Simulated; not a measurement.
## BaZrO3 (Pm-3m): mode 7 T2u against volume, fitted and tested on a withheld row

System: BaZrO3 (Pm-3m), 3 O, 1 Zr and 1 Ba in the cell. From the study “BaZrO3 (Pm-3m): zone-centre modes under pressure”.

Method: DFT LDA, scalar-relativistic, plane waves, PAW; PAW set soft_1. Settings shared by all rows: cutoff 420 eV. These are harmonic frequencies at zero temperature: anharmonic shifts, linewidths and thermal expansion are left out. Spin-orbit coupling is left out, which can matter for the heavy elements here. The PAW files were made for PBE; the program adapts parts of them to the functional of the run, but their partial waves stay those of PBE, an approximation that was not tested in this session. Only the zone centre was solved, so an instability at another wavevector cannot show here.

Without the LO-TO term; each mode is tracked from rest by its pattern, and modes that stay within 0.3 cm⁻¹ of each other stand once; shape and atoms are relaxed in each cell where symmetry leaves them free.

Computed values, one withheld:

| volume (Å³/atom) | mode 7 T2u (cm⁻¹) |
| --- | --- |
| 12.842 | 113.79 |
| 13.128 | 130.72 |
| 13.413 | 143.61 |
| 13.698 | 153.75 |
| 13.984 | ? |
| 14.126 | 165.40 |
| 14.269 | 168.52 |
| 14.554 | 174.02 |
| 14.84 | 178.48 |
| 15.125 | 182.18 |

**Question.** What mode 7 T2u should the row at volume = 13.984 Å³/atom hold? Fit a suitable law to the other rows.

**Law.** A mode obeys ln ω = const − γ ln V where its Grüneisen parameter γ is constant; over this range γ drifts, so a cubic in u = ln(V/14.126) is fitted. In symbols, ln ω = c0 + c1 u + c2 u² + c3 u³, with mode 7 T2u in cm⁻¹.

**Fit.** Least squares on 9 rows gives c0 = 5.1103, c1 = 1.865, c2 = -12.8331 and c3 = 91.5985.

| volume (Å³/atom) | ln ω | computed | fit | computed − fit |
| --- | --- | --- | --- | --- |
| 12.842 | 4.7344 | 113.79 | 114.064 | -0.274 |
| 13.128 | 4.8731 | 130.72 | 130.155 | 0.565 |
| 13.413 | 4.9671 | 143.61 | 143.532 | 0.078 |
| 13.698 | 5.0353 | 153.75 | 154.177 | -0.427 |
| 14.126 | 5.1084 | 165.40 | 165.720 | -0.320 |
| 14.269 | 5.1271 | 168.52 | 168.659 | -0.139 |
| 14.554 | 5.1592 | 174.02 | 173.638 | 0.382 |
| 14.84 | 5.1845 | 178.48 | 178.046 | 0.434 |
| 15.125 | 5.2050 | 182.18 | 182.554 | -0.374 |

At u = 0 the slope gives γ = −c1 = -1.86, and γ changes by −2 c2 = 25.7 per unit of ln V.

**Prediction.** At volume = 13.984 Å³/atom, the fit gives ln ω = 5.0901, so the law predicts 162.398 cm⁻¹. The computed value is 161.94 cm⁻¹, 0.458 below the prediction (0.3 % of it). The row lies between fitted rows, so this is an interpolation.

Wall times in the study that this comes from, which may hold more runs than are used here (LDA, BaZrO3, 5 atoms, cutoff 420 eV), all on 8 threads of Intel Xeon at 2.60GHz (Ice Lake), shared host:

| run | k-mesh | runs | wall time |
| --- | --- | --- | --- |
| cell relaxation | 6×6×6 | 1 | 2.9 s |
| cell relaxation | 8×8×8 | 1 | 1.2 s |
| DFPT phonons and Raman tensors | 8×8×8 | 1 | 54 s |
| SCF | 8×8×8 | 9 | 0.62 to 0.7 s each |
| DFPT phonons | 8×8×8 | 9 | 22 to 26 s each |

[Hosts, paths, dates, database ids (printed as entryN), source tags and the programs' standing remarks are cut or masked in the printed files.]
